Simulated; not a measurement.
# CdCl2 (R-3m): V_Cl, q = 0

One charge state (0) of a vacancy in CdCl2 (R-3m), run in a cell of 72 host atoms with 1 Cl taken out.

Main program and level: unnamed code; plane-wave PAW DFT, PBEsol and HSE06; relaxation and single points of a defect supercell.

Report form: the programs' logs are mostly left out.

In doubt: a hybrid run on one k-point (step 4), which bears on gaps, levels and energies.

## (1) The structure

The cell holds 71 atoms: 24 Cd and 47 Cl. Its edges and angles: a = 11.461 Å, b = 15.282 Å, c = 13.240 Å, α = 73.2°, β = 73.2°, γ = 60.0°. It derives from CdCl2 (space group R-3m). Nearest the centre at fractional (0.581, 0.436, 0.386): Cd57 at 2.63 Å, Cd63 at 2.63 Å, Cd39 at 2.63 Å, Cl40 at 3.61 Å, Cl34 at 3.61 Å, Cl58 at 3.61 Å, Cl38 at 3.82 Å, Cl50 at 3.82 Å.

Structure file:

```xyz
71
Lattice="-5.7306 9.9257 0.0000 -15.2815 0.0000 0.0000 -3.8204 2.2057 12.4836" Properties=species:S:1:pos:R:3 pbc="T T T"
Cd    0.0000    0.0000    0.0000
Cl   -1.9102    1.1028    1.4263
Cl   -5.7306    3.3085    4.8156
Cd   -1.9102    1.1029    6.2418
Cl   -3.8203    2.2057    7.6681
Cl   -7.6408    4.4114   11.0574
Cd   -3.8204    0.0000    0.0000
Cl   -5.7305    1.1028    1.4263
Cl   -9.5510    3.3085    4.8156
Cd   -5.7306    1.1029    6.2418
Cl   -7.6407    2.2057    7.6681
Cl  -11.4612    4.4114   11.0574
Cd   -7.6408    0.0000    0.0000
Cl   -9.5509    1.1028    1.4263
Cl  -13.3714    3.3085    4.8156
Cd   -9.5510    1.1029    6.2418
Cl  -11.4611    2.2057    7.6681
Cl  -15.2816    4.4114   11.0574
Cd  -11.4612    0.0000    0.0000
Cl  -13.3713    1.1028    1.4263
Cl  -17.1918    3.3085    4.8156
Cd  -13.3714    1.1029    6.2418
Cl  -15.2815    2.2057    7.6681
Cl  -19.1019    4.4114   11.0574
Cd   -1.9102    3.3085    0.0000
Cl   -3.8204    4.4114    1.4263
Cl   -7.6408    6.6171    4.8156
Cd   -3.8204    4.4114    6.2418
Cl   -5.7306    5.5143    7.6681
Cl   -9.5510    7.7199   11.0574
Cd   -5.7306    3.3085    0.0000
Cl   -7.6408    4.4114    1.4263
Cd   -7.6408    4.4114    6.2418
Cl   -9.5510    5.5143    7.6681
Cl  -13.3714    7.7199   11.0574
Cd   -9.5509    3.3085    0.0000
Cl  -11.4612    4.4114    1.4263
Cl  -15.2815    6.6171    4.8156
Cd  -11.4611    4.4114    6.2418
Cl  -13.3714    5.5143    7.6681
Cl  -17.1917    7.7199   11.0574
Cd  -13.3713    3.3085    0.0000
Cl  -15.2815    4.4114    1.4263
Cl  -19.1019    6.6171    4.8156
Cd  -15.2815    4.4114    6.2418
Cl  -17.1917    5.5143    7.6681
Cl  -21.0121    7.7199   11.0574
Cd   -3.8204    6.6171    0.0000
Cl   -5.7306    7.7200    1.4263
Cl   -9.5510    9.9257    4.8156
Cd   -5.7306    7.7200    6.2418
Cl   -7.6408    8.8228    7.6681
Cl  -11.4612   11.0285   11.0574
Cd   -7.6408    6.6171    0.0000
Cl   -9.5509    7.7200    1.4263
Cl  -13.3714    9.9257    4.8156
Cd   -9.5510    7.7200    6.2418
Cl  -11.4611    8.8228    7.6681
Cl  -15.2816   11.0285   11.0574
Cd  -11.4612    6.6171    0.0000
Cl  -13.3713    7.7200    1.4263
Cl  -17.1918    9.9257    4.8156
Cd  -13.3714    7.7200    6.2418
Cl  -15.2815    8.8228    7.6681
Cl  -19.1020   11.0285   11.0574
Cd  -15.2816    6.6171    0.0000
Cl  -17.1917    7.7200    1.4263
Cl  -21.0122    9.9257    4.8156
Cd  -17.1918    7.7200    6.2418
Cl  -19.1019    8.8228    7.6681
Cl  -22.9224   11.0285   11.0574
```

Known beforehand: the electronic dielectric constant, (3.57, 3.57, 2.75), and the static one, (7.89, 7.89, 3.36), computed on the host (DFPT, PBEsol).

The cell's shortest repeat is 11.5 Å.

The total moment is held at 1 μB.

## (2) Relaxation, PBEsol

Each atom starts 0.03 Å or so off its site in a random direction. Forces are taken at the zone centre alone. The electron count is odd, so at least one spin is unpaired; this run locks the moment at 1 μB.

Contents of q0_M1.relax/input.yaml:

```yaml
crystal:
  lattice:
    - [-1.91019286, 3.30855109, -1.0e-08]
    - [-3.82038572, 0.0, 0.0]
    - [-1.91019286, 1.10285038, 6.24180854]
  atoms:
    - { symbol: Cd, position: [0.0, 0.0, 0.0] }
    - { symbol: Cl, position: [0.257165, 0.257165, 0.228504] }
    - { symbol: Cl, position: [0.742835, 0.742835, 0.771496] }
  supercell: [3, 4, 2]
  defects: [{ vacancy: 32 }]
basis:
  ecutwfc: 420
  xc_grid: 2
hamiltonian:
  xc: pbesol
kpoints:
  mp_grid: { grid: [1, 1, 1] }
magnetization:
  spin_polarized: true
  initial_magnetization: 1
  spin_locking: { lock_magnetization: hard }
scf:
  occupations: { method: fixed }
  max_iter: 100
output:
  forces: true
  charged_corrections:
    epsilon: [3.57, 3.57, 2.75]
    static_epsilon: [7.89, 7.89, 3.36]
    defect_position: [0.581791, 0.436343, 0.38194]
relax:
  f_tol: 0.02
  max_steps: 60
  random_displacement: { amplitude: 0.03, seed: 3579 }
checkpoint:
  write: "../q0_M1.relax.run"
  compress: false
  write_wavefunctions: true
  write_every: 100000
```

Started as:

```sh
> dft run input.yaml --threads 32 --pin off --max-ram 131891MiB --backend cuda --events-out ev --progress --plain --runs-dir out
```

Wall time 5.4 s (1 × NVIDIA GB200 with 32 threads of Arm Neoverse V2, shared host); peak memory 2.3 GiB.

Relaxation path:

| step | energy less that of the first step (eV) | largest force component (eV/Å) |
| --- | --- | --- |
| 1 | 0.0000 | 0.3332 |
| 2 | -0.1224 | 0.0986 |
| 3 | -0.1581 | 0.0571 |
| 4 | -0.1658 | 0.0298 |
| 5 | -0.1693 | 0.0136 |

The atoms that moved most (Å, from the sites as typed, ahead of the random displacement, the mean shift of all atoms taken out):

| atom | dx | dy | dz | length |
| --- | --- | --- | --- | --- |
| Cd57 | -0.062 | -0.026 | 0.067 | 0.095 |
| Cd63 | 0.073 | -0.041 | 0.033 | 0.090 |
| Cl58 | -0.005 | 0.034 | 0.079 | 0.086 |
| Cd39 | -0.002 | 0.052 | 0.062 | 0.081 |
| Cl40 | -0.025 | -0.019 | 0.070 | 0.077 |
| Cl27 | -0.074 | 0.005 | 0.006 | 0.074 |
| Cl15 | 0.032 | 0.064 | 0.004 | 0.071 |
| Cl38 | 0.068 | -0.017 | 0.005 | 0.070 |

The largest force component ends at 0.0136 eV/Å, within the tolerance of 0.02 eV/Å. The energy fell by 0.17 eV, counted from the randomly displaced start.

The atoms nearest to the centre after the run:

| atom | distance (Å) |
| --- | --- |
| Cd63 | 2.574 |
| Cd57 | 2.607 |
| Cd39 | 2.622 |
| Cl34 | 3.672 |
| Cl40 | 3.682 |
| Cl58 | 3.687 |
| Cl27 | 3.746 |
| Cl50 | 3.751 |
| Cl15 | 3.753 |
| Cl38 | 3.753 |
| Cl56 | 3.761 |
| Cl9 | 3.762 |

## (3) Levels and charges at this geometry

Defect states can disperse in a cell of this size, so the energy is taken again at a 2×2×2 shifted mesh, on the relaxed structure. This run also reports how far each state near the gap is spread, and the spin density at the nuclei.

The sampling is now a 2×2×2 shifted mesh.

Contents of q0_M1.semi/input.yaml:

```yaml
crystal:
  checkpoint: "../q0_M1.relax.run"
  host: checkpoint
basis:
  ecutwfc: 420
  xc_grid: 2
hamiltonian:
  xc: pbesol
kpoints:
  mp_grid: { grid: [2, 2, 2], shift: [0.5, 0.5, 0.5] }
magnetization:
  spin_polarized: true
  initial_magnetization: 1
  spin_locking: { lock_magnetization: hard }
scf:
  occupations: { method: fixed }
  max_iter: 100
output:
  forces: true
  charged_corrections:
    epsilon: [3.57, 3.57, 2.75]
    static_epsilon: [7.89, 7.89, 3.36]
    defect_position: [0.581791, 0.436343, 0.38194]
  eigenvalues: true
  eigenstates: { localisation: true }
  efg: {}
checkpoint:
  read: "../q0_M1.relax.run"
  write: "../q0_M1.semi.run"
  compress: false
  write_wavefunctions: false
  write_every: 100000
```

The job ended after 9.2 s (1 × NVIDIA GB200 with 32 threads; peak memory 3.8 GiB; 2.5 min of CPU time).

Under PBEsol at a 2×2×2 shifted mesh the largest force component on this structure is 0.11 eV/Å, so it isn't at rest in these settings.

States next to the filling edge at the first k-point, on the run's own zero (eigenstates.tsv). The participation number counts the atoms that a state is spread over, of 71; bands count from 0.

| spin | band | energy (eV) | occupation | participation | largest share on | share |
| --- | --- | --- | --- | --- | --- | --- |
| down | 398 | 2.927 | 1.00 | 45.4 | Cl27 | 0.04 |
| down | 399 | 2.933 | 1.00 | 39.2 | Cl70 | 0.06 |
| down | 400 | 2.949 | 1.00 | 52.2 | Cl40 | 0.04 |
| down | 401 | 2.970 | 1.00 | 46.8 | Cl62 | 0.04 |
| down | 402 | 2.982 | 1.00 | 48.6 | Cl15 | 0.03 |
| down | 403 | 2.999 | 1.00 | 52.2 | Cl40 | 0.04 |
| down | 404 | 6.363 | 0.00 | 12.1 | Cd63 | 0.16 |
| down | 405 | 7.088 | 0.00 | 57.0 | Cd63 | 0.04 |
| down | 406 | 7.555 | 0.00 | 27.0 | Cd63 | 0.13 |
| down | 407 | 7.628 | 0.00 | 10.7 | Cd57 | 0.21 |
| down | 408 | 7.713 | 0.00 | 25.7 | Cd63 | 0.13 |
| up | 399 | 2.928 | 1.00 | 37.7 | Cl70 | 0.05 |
| up | 400 | 2.940 | 1.00 | 44.8 | Cl46 | 0.05 |
| up | 401 | 2.965 | 1.00 | 46.6 | Cl62 | 0.04 |
| up | 402 | 2.976 | 1.00 | 48.5 | Cl70 | 0.03 |
| up | 403 | 2.993 | 1.00 | 50.4 | Cl18 | 0.03 |
| up | 404 | 5.928 | 1.00 | 8.9 | Cd63 | 0.19 |
| up | 405 | 7.015 | 0.00 | 65.3 | Cd63 | 0.03 |
| up | 406 | 7.426 | 0.00 | 12.6 | Cd63 | 0.18 |
| up | 407 | 7.475 | 0.00 | 10.4 | Cd57 | 0.22 |
| up | 408 | 7.648 | 0.00 | 47.6 | Cd63 | 0.05 |
| up | 409 | 7.819 | 0.00 | 51.8 | Cd4 | 0.06 |

Under PBEsol at the first k-point of a 2×2×2 shifted mesh, the highest filled state is spin up, spread over 9 of 71 atoms, and the lowest empty one, 0.44 eV above it, is spin down, spread over 12 of 71 atoms.

The largest moments in the atoms' spheres: Cl58 0.06, Cl40 0.06, Cd63 0.06, Cl34 0.06, Cd57 0.05, Cd39 0.05 μB.

Contact couplings A = (2/3) μ0 ge μB gN μN ρs / (2S h), for each element's most abundant magnetic isotope:

| atom | isotope | distance from the centre (Å) | contact spin density (e/Å³) | A (MHz) |
| --- | --- | --- | --- | --- |
| Cd63 | 111Cd | 2.57 | 13.3 | -1877.0 |
| Cd57 | 111Cd | 2.61 | 11.5 | -1624.7 |
| Cd39 | 111Cd | 2.62 | 11.0 | -1555.2 |
| Cd16 | 111Cd | 5.99 | 0.471 | -66.4 |
| Cl58 | 35Cl | 3.69 | 0.870 | 56.6 |
| Cl40 | 35Cl | 3.68 | 0.851 | 55.3 |
| Cl34 | 35Cl | 3.67 | 0.835 | 54.2 |
| Cd51 | 111Cd | 5.99 | 0.259 | -36.6 |
| Cd69 | 111Cd | 5.98 | 0.257 | -36.3 |
| Cd4 | 111Cd | 5.98 | 0.255 | -36.0 |

## (4) Single point on the relaxed structure, HSE06

Exact exchange opens the gap and lessens the self-interaction that spreads bound carriers; this run is a single point, since a relaxation would cost many times more. This run also reports how far each state near the gap is spread, and the spin density at the nuclei.

The sampling is now the zone centre alone.

q0_M1.hyb/input.yaml, as its differences from q0_M1.semi/input.yaml of step 3:

```diff
@@ -7,5 +7,5 @@
 hamiltonian:
-  xc: pbesol
+  xc: hse06
 kpoints:
-  mp_grid: { grid: [2, 2, 2], shift: [0.5, 0.5, 0.5] }
+  mp_grid: { grid: [1, 1, 1] }
 magnetization:
@@ -28,3 +28,3 @@
   read: "../q0_M1.relax.run"
-  write: "../q0_M1.semi.run"
+  write: "../q0_M1.hyb.run"
   compress: false
```

Elapsed: 22 s, on 1 × NVIDIA GB200 with 32 threads; peak memory 3.2 GiB.

Under HSE06 at the zone centre alone the largest force component on this structure is 0.21 eV/Å, so it isn't at rest in these settings.

Under HSE06 at the zone centre alone, the highest filled state is spin up, spread over 8 of 71 atoms, and the lowest empty one, 1.06 eV above it, is spin down, spread over 13 of 71 atoms.

The largest moments in the atoms' spheres: Cd63 0.06, Cl58 0.05, Cl40 0.05, Cl34 0.05, Cd57 0.05, Cd39 0.05 μB.

Isotropic hyperfine couplings from the contact spin densities (Fermi contact term with core polarisation, no dipolar part), the largest:

| atom | isotope | distance from the centre (Å) | contact spin density (e/Å³) | A (MHz) |
| --- | --- | --- | --- | --- |
| Cd63 | 111Cd | 2.57 | 12.9 | -1818.8 |
| Cd57 | 111Cd | 2.61 | 10.7 | -1512.2 |
| Cd39 | 111Cd | 2.62 | 10.5 | -1476.3 |
| Cd16 | 111Cd | 5.99 | 0.600 | -84.6 |
| Cl58 | 35Cl | 3.69 | 0.937 | 60.9 |

From the caveats of place-levels on the HSE06 run of this state at the zone centre alone, each cut to its opening words:

- charge 0 (1 μB): its only k-point is the zone centre, where a defect's energies can be off by tenths of an eV or more
- charge 0 (1 μB): its displacements don't fall off away from the defect: farther atoms stand 0.018 Å off the host's places
- charge 0 (1 μB): flagged: stability check not made

## (5) Summary of results

```json
{"charge": "0", "total moment": "1.00 μB, locked in the input", "energy gained in the first finished relaxation of this state as set up": "0.17 eV, from the randomly displaced start", "largest displacement from the ideal sites (PBEsol)": "0.09 Å", "atoms nearest to the centre (PBEsol)": "Cd 2.57, Cd 2.61, Cd 2.62, Cl 3.67, Cl 3.68, Cl 3.69, Cl 3.75 Å", "highest filled state at the first k-point (PBEsol, 2×2×2 shifted mesh)": "spin up, spread over 9 of 71 atoms", "lowest empty state at the first k-point (PBEsol, 2×2×2 shifted mesh)": "0.44 eV above it, spin down, spread over 12 of 71 atoms", "largest moment in an atom's sphere (PBEsol, 2×2×2 shifted mesh)": "0.06 μB on Cl58, 3.7 Å from the centre; 3 others come within a tenth of that", "largest contact hyperfine coupling (PBEsol, 2×2×2 shifted mesh)": "-1877 MHz (111Cd, Cd63)", "highest filled state at the first k-point (HSE06, zone centre alone)": "spin up, spread over 8 of 71 atoms", "lowest empty state at the first k-point (HSE06, zone centre alone)": "1.06 eV above it, spin down, spread over 13 of 71 atoms", "largest moment in an atom's sphere (HSE06, zone centre alone)": "0.06 μB on Cd63, 2.6 Å from the centre; 2 others come within a tenth of that"}
```

In words: At charge 0 the cell relaxes by 0.17 eV from its start (a figure that depends in part on that start) in its first finished relaxation; after the last one (PBEsol) atoms stand up to 0.09 Å from the ideal sites; at the first k-point (PBEsol, 2×2×2 shifted mesh) the highest filled state is spread over 9 of 71 atoms and the lowest empty one lies 0.44 eV above it. place-levels (HSE06) holds charge 0 at 1 μB, and puts (+1/0) at 4.05 eV (no change of the lowest state) and (0/−1) at 3.43 eV (no change of the lowest state) above the valence top, with a gap of 5.15 eV. The energy fell by 0.169 eV from the randomly displaced start; against the sites as typed, Cd57 ends farthest off, by 0.09 Å, once the mean shift is taken out. Under PBEsol at a 2×2×2 shifted mesh the largest force component on this structure is 0.11 eV/Å, so it isn't at rest in these settings. What this leaves open (PBEsol results): PBEsol makes the gap too small and tends to spread out bound carriers; spin–orbit coupling, which can matter with heavy atoms, is left out; force components of up to 0.11 eV/Å remain in a run at the final settings.

[Logs are printed without paths, hosts, clocks, repeated set-up lines and the standing remarks that a program may print on its own settings, such as how far it seeks lower states.]

[Hosts, paths, dates, database ids (printed as entryN), source tags and the programs' standing remarks are cut or masked in the printed files.]

[A defect's name tells the site on which it was built; relaxed atoms can leave that site.]

[For some hosts the program warned that the k-mesh of the response run may be too coarse for force constants and the static dielectric constant; such warnings are not shown here.]
